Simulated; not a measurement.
# The substitutional impurity Pb_Ag in AgCl (Fm-3m) at charge 0, part 2 of 2

Wanted: the geometry of Pb_Ag at charge 0 in AgCl (Fm-3m), and the states that it brings. We take a cell of 54 host atoms with 1 Ag taken out and 1 Pb put in.

Plane-wave PAW DFT, r2SCAN; relaxation and single points of a defect supercell.

So far: The structure; Relaxing the atoms, r2SCAN.

### 2. Relaxing the atoms, r2SCAN (continued)

Level of this step: plane-wave PAW DFT, r2SCAN; relaxation of all atoms of a defect supercell; PAW set soft_1.

Step by step:

```csv
step,energy less that of the first step (eV),largest force component (eV/Å)
1,0.0000,0.8277
2,-0.3181,0.4169
3,-0.4547,0.0215
4,-0.4556,0.0134
```

The atoms that moved most (Å, from the sites as typed, ahead of the random displacement, the mean shift of all atoms taken out):

| atom | dx | dy | dz | length |
| --- | --- | --- | --- | --- |
| Ag9 | -0.071 | 0.070 | 0.000 | 0.099 |
| Ag21 | 0.070 | -0.069 | -0.001 | 0.098 |
| Ag35 | 0.068 | 0.000 | -0.068 | 0.096 |
| Ag37 | 0.000 | -0.069 | 0.065 | 0.095 |
| Ag13 | -0.069 | -0.001 | 0.065 | 0.094 |
| Ag47 | -0.002 | 0.069 | -0.063 | 0.093 |
| Cl50 | -0.010 | -0.017 | 0.086 | 0.088 |
| Cl32 | 0.014 | -0.086 | 0.015 | 0.088 |

The largest force component ends at 0.0134 eV/Å, within the tolerance of 0.02 eV/Å. The energy fell by 0.46 eV, counted from the randomly displaced start.

Neighbours of Pb51 at the end:

| atom | distance (Å) |
| --- | --- |
| Cl28 | 2.857 |
| Cl50 | 2.858 |
| Cl44 | 2.858 |
| Cl32 | 2.858 |
| Cl46 | 2.858 |
| Cl34 | 2.858 |
| Ag49 | 3.989 |
| Ag53 | 3.991 |
| Ag15 | 3.993 |
| Ag33 | 3.994 |
| Ag39 | 3.995 |
| Ag45 | 3.997 |
| Ag13 | 4.015 |
| Ag37 | 4.015 |
| Ag47 | 4.015 |
| Ag35 | 4.018 |

### 3. Levels and charges at this geometry

Defect states can disperse in a cell of this size, so the energy is taken again at a 2×2×2 shifted mesh, on the relaxed structure. This run also reports how far each state near the gap is spread, and the spin density at the nuclei.

The sampling is now a 2×2×2 shifted mesh.

Input file q0_M1.point/input.yaml:

```yaml
crystal:
  checkpoint: "../q0_M1.relax.run"
  host: checkpoint
basis:
  ecutwfc: 500
  xc_grid: 2
hamiltonian:
  xc: r2scan
  pseudopotentials: { kind: paw, paw: { folder: soft_1 } }
kpoints:
  mp_grid: { grid: [2, 2, 2], shift: [0.5, 0.5, 0.5] }
magnetization:
  spin_polarized: true
  initial_magnetization: 1
  spin_locking: { lock_magnetization: hard }
scf:
  occupations: { method: fermi_dirac, width: 0.01 }
  max_iter: 80
output:
  forces: true
  eigenvalues: true
  charged_corrections:
    epsilon: 5.33
    static_epsilon: 16.41
    defect_position: [0.666667, 0.666667, 0.333333]
  eigenstates: { localisation: true }
  populations: true
  efg: {}
  band_densities: [{ bands: [v1, v1] }, { bands: [c1, c1] }]
  write_density: true
  write_potential: true
  volumetric_format: npy
checkpoint:
  read: "../q0_M1.relax.run"
  write: "../q0_M1.point.run"
  compress: false
  write_wavefunctions: false
  write_every: 100000
```

The run is started by

```
dft run input.yaml --threads 8 --pin off --max-ram 15073MiB --backend cpu --events-out ev --progress --plain --runs-dir out
```

Numbers of over 12 decimals in the logs are rounded to 6 here.

Output:

```text
[...]
crystal.checkpoint: the structure is that of <dir>, a `relax` run, at its step 4: its result, under r2scan at a charge of 0 e; 54 atoms read, 0 with a starting moment; crystal.structure_sha256 for this input is
Ag, Pb: output.efg is read without spin–orbit coupling, which moves field gradients at and beside such atoms by some per cent and up to a factor of two; PAW files take it under magnetization.noncollinear and magnetization.spin_orbit
[...]
Crystal: 54 atoms, lattice volume = 1151.026 Å³
Basis set: ecut = 500 eV, 29123 PW (Γ), exchange–correlation on 180×180×180 points (8 copies of the dense FFT grid, shifted against one another)
Bands: 419, of which v1, the nominal top of the filled ones, is band 349 counted from 1 (348 counted from 0)
Symmetry: 1 space group operations
[...]
k-points: 4 of 8 (time reversal used)
[...]
Stability of the state it starts from, as read at its close in the collinear treatment: not read, because the mixer in use, unlike msr1, does not test its closes by its own steps (another_mixer); its run was given moments
Starting moments: Σ|m| = 1 μB on 54 of 54 sites; this step starts from the density that it was given
[...]
SCF iter  10: F=-238915.973858 eV  HF=-238915.973858 eV  |F-HF|=2.19e-8  |Δ(HF+E_count)|=   3.97e-8  Δρ=7.79e-7 (↑7.79e-7 ↓7.59e-7)  dr2=1.72e-8  dr2_τ=2.15e-10  dr2_m=6.26e-10  M=1.000 μB ∫|m|=1.046 μB  ethr=1.27e-11  ⟨swp⟩=8.1  Hψ=19145  notcnv=0
SCF 1 converged in 10 iterations: F = -238915.973858 eV  dr2 = 1.72e-8
[...]
this state was not tested for a lower state beside it, because the mixer in use, unlike msr1, does not test its closes by its own steps (another_mixer; see scf.mixing.algorithm and scf.lower_state_search)
SCF converged after 10 iterations
Magnetization: 1.0000 μB (349.0000 up, 348.0000 down)
Absolute magnetization: 1.0641 μB (∫|ρ↑−ρ↓|, with the PAW one-centre terms)
[...]
Per-site moments (μB) at R_I (Å): [(0.00672667, 1.122195), (0.00864817, 1.126385), (0.00946464, 1.146633), [... 51 left out ...]
Free energy (F): -238915.973858 eV
[...]
Internal energy: -238915.973858 eV  (E = F + TS)
E sigma→0 (E₀):  -238915.973858 eV
Fermi energy:    10.083652 (↑ 10.614305, ↓ 8.776181) eV
[...]
--- Forces (eV/Å), atoms counted from 1 ---
  atom   1  Ag     0.00396202     0.00564474     0.00214222
  atom   2  Cl     0.01008524     0.01035939     0.00185617
  [... 25 atoms left out ...]
  atom  28  Cl    -0.02284250    -0.02757244    -0.05195755
  [... 3 atoms left out ...]
  atom  32  Cl    -0.02782252    -0.04974071    -0.02815684
  atom  33  Ag    -0.00470231     0.00407049     0.00330816
  atom  34  Cl     0.05037830     0.02906064     0.02215175
  [... 9 atoms left out ...]
  atom  44  Cl    -0.05038522    -0.02685483    -0.02254959
  [... 1 atom left out ...]
  atom  46  Cl     0.02869500     0.05037554     0.02671095
  [... 2 atoms left out ...]
  atom  49  Ag     0.00417341     0.00216863    -0.00248646
  atom  50  Cl     0.02239714     0.02731695     0.05068453
  atom  51  Pb     0.00098191     0.00063157    -0.00022644
  [... 1 atom left out ...]
  atom  53  Ag    -0.00391088    -0.00311075     0.00213225
  [... 1 atom left out ...]
  max |Σ_I F_I| component: 8.50e-4 eV/Å
--- PAW observables at the nuclei: V_zz in 10²¹ V/m², potentials from the cell's mean, atoms counted from 1 ---
  [... 54 lines on atoms farther from the defect left out ...]
  atom  28  Cl V_zz =    +1.980768   η = 0.0086   by run symmetry: allowed
            electrostatic potential = -1777.333234 V   contact ρ = 24243.336114 e/Å³   contact ρ_s (e/Å³): all electrons +0.648671, valence +0.643465
  [... 6 lines on atoms farther from the defect left out ...]
  atom  32  Cl V_zz =    +1.979551   η = 0.0503   by run symmetry: allowed
[...]
atom  33  Ag V_zz =    +1.216224   η = 0.8075   by run symmetry: allowed
[...]
atom  34  Cl V_zz =    +1.992624   η = 0.0389   by run symmetry: allowed
[...]
atom  44  Cl V_zz =    +1.975294   η = 0.0388   by run symmetry: allowed
[...]
atom  46  Cl V_zz =    +1.973601   η = 0.0520   by run symmetry: allowed
[...]
atom  49  Ag V_zz =    +1.119052   η = 0.6457   by run symmetry: allowed
[...]
atom  50  Cl V_zz =    +1.976912   η = 0.0288   by run symmetry: allowed
[...]
atom  51  Pb V_zz =    +3.330449   η = 0.0322   by run symmetry: allowed
[...]
atom  53  Ag V_zz =    +1.177777   η = 0.8000   by run symmetry: allowed
[...]
--- Band table (eV; the first three rows and the last of 8) ---
[...]
[... further k-points left out ...]
--- Löwdin populations: 54 sites ---
  site symbol       q [e]    m [muB]
     0     Ag     18.4137     0.0231
     1     Cl      7.5259     0.0096
  [... 25 atoms left out ...]
    27     Cl      7.4639     0.0091
  [... 3 atoms left out ...]
    31     Cl      7.4639     0.0091
    32     Ag     18.4180     0.0248
    33     Cl      7.4640     0.0091
  [... 9 atoms left out ...]
    43     Cl      7.4639     0.0091
  [... 1 atom left out ...]
    45     Cl      7.4639     0.0091
  [... 2 atoms left out ...]
    48     Ag     18.4179     0.0248
    49     Cl      7.4639     0.0091
    50     Pb     13.2738     0.0392
  [... 1 atom left out ...]
    52     Ag     18.4180     0.0248
  [... 1 atom left out ...]
  spilling = 0.002870 (of n_electrons = 697.000000)
--- Band densities, each state counted as filled ---
  window                                       electrons  max residual (eV)  cut levels
  bands: [v1, v1]                    1.000000 + 1.000000             3.2e-4           0
  bands: [c1, c1]                    1.000000 + 1.000000             4.8e-4           0
```

It took 12 min on 8 threads of Arm Neoverse N1, shared host; peak memory 9.9 GiB.

Under r2SCAN at a 2×2×2 shifted mesh the largest force component on this structure is 0.05 eV/Å.

States next to the filling edge at the first k-point, on the run's own zero (eigenstates.tsv). The participation number counts the atoms that a state is spread over, of 54; bands count from 0.

```
spin  band  energy (eV)  occupation  participation  largest share on  share
down   342        7.620        1.00           43.8              Ag11   0.03
down   343        7.711        1.00           45.5              Ag25   0.03
down   344        7.712        1.00           45.4              Ag53   0.04
down   345        7.761        1.00           44.2              Ag35   0.03
down   346        7.767        1.00           40.9              Ag31   0.03
down   347        7.768        1.00           40.8              Ag43   0.03
down   348        9.775        0.00           50.9               Ag5   0.03
down   349       11.076        0.00           16.6              Pb51   0.21
down   350       11.291        0.00           11.1              Pb51   0.27
down   351       11.294        0.00           11.5              Pb51   0.26
down   352       11.542        0.00           33.6              Pb51   0.08
  up   343        7.702        1.00           45.5              Ag25   0.03
  up   344        7.703        1.00           45.4              Ag53   0.04
  up   345        7.752        1.00           44.2              Ag35   0.03
  up   346        7.758        1.00           40.9              Ag31   0.03
  up   347        7.758        1.00           40.8              Ag43   0.03
  up   348        9.735        1.00           50.8               Ag5   0.03
  up   349       11.050        0.00           17.3              Pb51   0.20
  up   350       11.256        0.00           11.0              Pb51   0.27
  up   351       11.259        0.00           11.5              Pb51   0.26
  up   352       11.506        0.00           33.6              Pb51   0.08
  up   353       11.512        0.00           33.2              Pb51   0.08
```

Löwdin populations of the atoms near the centre, and their excess over far atoms of the same element, which can also hold differences between inequivalent host sites (the log counts sites from 0):

| atom | distance from the centre (Å) | electrons | excess |
| --- | --- | --- | --- |
| Pb51 | 0.01 | 13.274 | - |
| Cl32 | 2.85 | 7.464 | -0.062 |
| Cl28 | 2.85 | 7.464 | -0.062 |
| Cl34 | 2.85 | 7.464 | -0.062 |
| Cl44 | 2.86 | 7.464 | -0.062 |
| Cl50 | 2.86 | 7.464 | -0.062 |
| Cl46 | 2.86 | 7.464 | -0.062 |
| Ag33 | 3.99 | 18.418 | -0.001 |

The atoms' spheres hold 0.47 of the 1 μB, none over 0.02 μB.

Isotropic hyperfine couplings from the contact spin densities (Fermi contact term with core polarisation, no dipolar part), the largest:

| atom | isotope | distance from the centre (Å) | contact spin density (e/Å³) | A (MHz) |
| --- | --- | --- | --- | --- |
| Pb51 | 207Pb | 0.01 | 1.84 | 258.3 |
| Ag17 | 107Ag | 6.78 | 2.58 | -69.5 |
| Ag31 | 107Ag | 6.78 | 2.58 | -69.5 |
| Ag43 | 107Ag | 6.78 | 2.58 | -69.4 |
| Ag27 | 107Ag | 6.78 | 2.58 | -69.4 |
| Ag41 | 107Ag | 6.79 | 2.57 | -69.3 |
| Ag3 | 107Ag | 6.78 | 2.57 | -69.3 |
| Ag5 | 107Ag | 6.78 | 2.56 | -68.9 |
| Ag25 | 107Ag | 6.78 | 2.56 | -68.9 |
| Ag13 | 107Ag | 4.02 | 2.40 | -64.8 |

Electrostatic potential energy in the ac plane at fractional y = 0.667, through the centre, with atoms of Ag and Pb within 0.45 Å of it. With pseudopotentials it is smooth inside the atoms' cores, unlike the true potential.

Values in eV, 13 rows by 16 columns, each cell a mean:
```
-10  -9  11  12   2 -10 -13   8  12   6  -9 -14   2  12  11  -5
  6   6  11  13  12   9   7  11  13  12  10   5   9  12  13  12
 12  13  12  10   7  10  12  13  12   9   9  12  13  12  10   9
 -6   9  12   6 -14  -9   5  12  11  -7 -11  -3  11  12   2 -13
 -9  -5  12  11  -6  -8 -11  10  12   3  -9 -13   3  12   8 -10
 -1   3  11  13  11   4   3  10  12  12   7   1   8  12  13   9
 12  12  12  12  12  12  12  12  11   9  10  11  12  13  12  12
  0  11  12   7  -7  -2  10  12   8  -8 -11   1  11  12   6  -7
 -6  -3  12   9 -12  -5  -7  11   9  -9 -19 -18   1  11   6 -12
 -9  -5  11  12   6  -7  -7  10  12   8  -8 -15  -3  10  12   4
 12  11  12  13  12  12  11  12  13  12  11   8   9  11  12  12
  9  12  13  10   2   5  12  13  12   6   5  11  12  12   9   4
 -9   4  12   9 -13  -8  -3  12  11  -7 -10  -7  10  12   4 -14
```
Columns run along a (11.8 Å; values clipped at the 3rd and 97th percentile), rows up along c (11.8 Å). Atoms in or near the plane, at fractional coordinates: Ag at (0.01, 0.99), Ag at (0.01, 0.33), Ag at (0.00, 0.67), Ag at (0.34, 0.00), Ag at (0.33, 0.33), Ag at (0.33, 0.67), Ag at (0.67, 0.99), Pb at (0.67, 0.33), Ag at (0.67, 0.67).

Valence density in the ac plane at fractional y = 0.667, through the centre, with atoms of Ag and Pb within 0.45 Å of it. It is the smooth field of the valence electrons, not physical close to the nuclei.

Ten steps, logarithmic in the rise over the least value, from '0' (0 e/Å³) to '9' (18 e/Å³), each cell a mean:
```
997310001489863000025899630000147
676310000135652100001466531000013
122100000001111000000012210000000
000000000000000000000000000000000
000000001100000000000000000000000
200000013442100000124421000001233
641000025787410000147875200001467
985100014899841000037998510001479
986300002589852000014798630000258
565200000135542000001355421000013
122100000001110000000011110000000
000000000000000000000000000000000
000000000000000000000000000000000
210000012332000000123321000000233
752000025776410000145654100001367
985200014899741000136776410000369
997310002589852000024677531000147
565310000145642000001355431000013
122100000001111000000012210000000
000000000000000000000000000000000
000000000000000000000000000000000
100000012332000000022210000000122
641000014677410000146764100001357
985100013799851000147997410000369
```
Columns run along a (11.8 Å), rows up along c (11.8 Å). Atoms in or near the plane, at fractional coordinates: Ag at (0.01, 0.99), Ag at (0.01, 0.33), Ag at (0.00, 0.67), Ag at (0.34, 0.00), Ag at (0.33, 0.33), Ag at (0.33, 0.67), Ag at (0.67, 0.99), Pb at (0.67, 0.33), Ag at (0.67, 0.67).

From the caveats of place-levels on the r2SCAN run of this state at a 2×2×2 shifted mesh, each cut to its opening words:

- charge 0 (1 μB): a band-filling correction moves a carrier to the host's band edge, which changes its energy by -0.784 eV
- charge 0 (1 μB): its alignment with the host at atomic sites is doubtful: the cell is too small to show whether the defect's potential has decayed: take a larger one
- charge 0 (1 μB): its moments are held at its close (magnetization.spin_locking), by a field of 0.309 eV a Bohr magneton, and its energy and levels are of the state that this [...]
- charge 0 (1 μB): flagged: stability check not made

### 4. Summary of results

```json
{
 "charge": "0",
 "total moment": "1.00 μB, locked in the input",
 "energy gained in the first finished relaxation of this state as set up": "0.46 eV, from the randomly displaced start",
 "largest displacement from the ideal sites": "0.10 Å",
 "neighbours of Pb51": "Cl 2.86, Cl 2.86, Cl 2.86, Cl 2.86, Cl 2.86, Cl 2.86 Å",
 "move of Pb51 off its site": "0.00 Å",
 "states at the filling edge": "highest filled above lowest empty"
}
```

**Reading.** At charge 0 the cell relaxes by 0.46 eV from its start (a figure that depends in part on that start) in its first finished relaxation; after the last one (r2SCAN) atoms stand up to 0.10 Å from the ideal sites. place-levels (r2SCAN) holds charge 0 at 1 μB, and puts (+1/0) at 1.50 eV (with band filling) above the valence top, with a gap of 1.47 eV. The energy fell by 0.456 eV from the randomly displaced start; against the sites as typed, Ag9 ends farthest off, by 0.10 Å, once the mean shift is taken out. Under r2SCAN at a 2×2×2 shifted mesh, the highest filled level lies above the lowest empty one, over k-points or spin channels, under a smearing of 0.01 eV. Under r2SCAN at a 2×2×2 shifted mesh, the place-levels run that reads this state adds a band-filling term of -0.78 eV, which it does where it finds carriers beyond a band edge of the host. Under r2SCAN the spin or a carrier reads as spread out; as far as it is, those hyperfine couplings shrink as the cell grows and aren't those of a centre alone. Limits: r2SCAN makes the gap too small and tends to spread out bound carriers; spin–orbit coupling, which can matter with heavy atoms, is left out.

[Logs are printed without paths, hosts, clocks, repeated set-up lines and the standing remarks that a program may print on its own settings, such as how far it seeks lower states.]

[Hosts, paths, dates, database ids (printed as entryN), source tags and the programs' standing remarks are cut or masked in the printed files.]

[A defect's name tells the site on which it was built; relaxed atoms can leave that site.]

[For some hosts the program warned that the k-mesh of the response run may be too coarse for force constants and the static dielectric constant; such warnings are not shown here.]
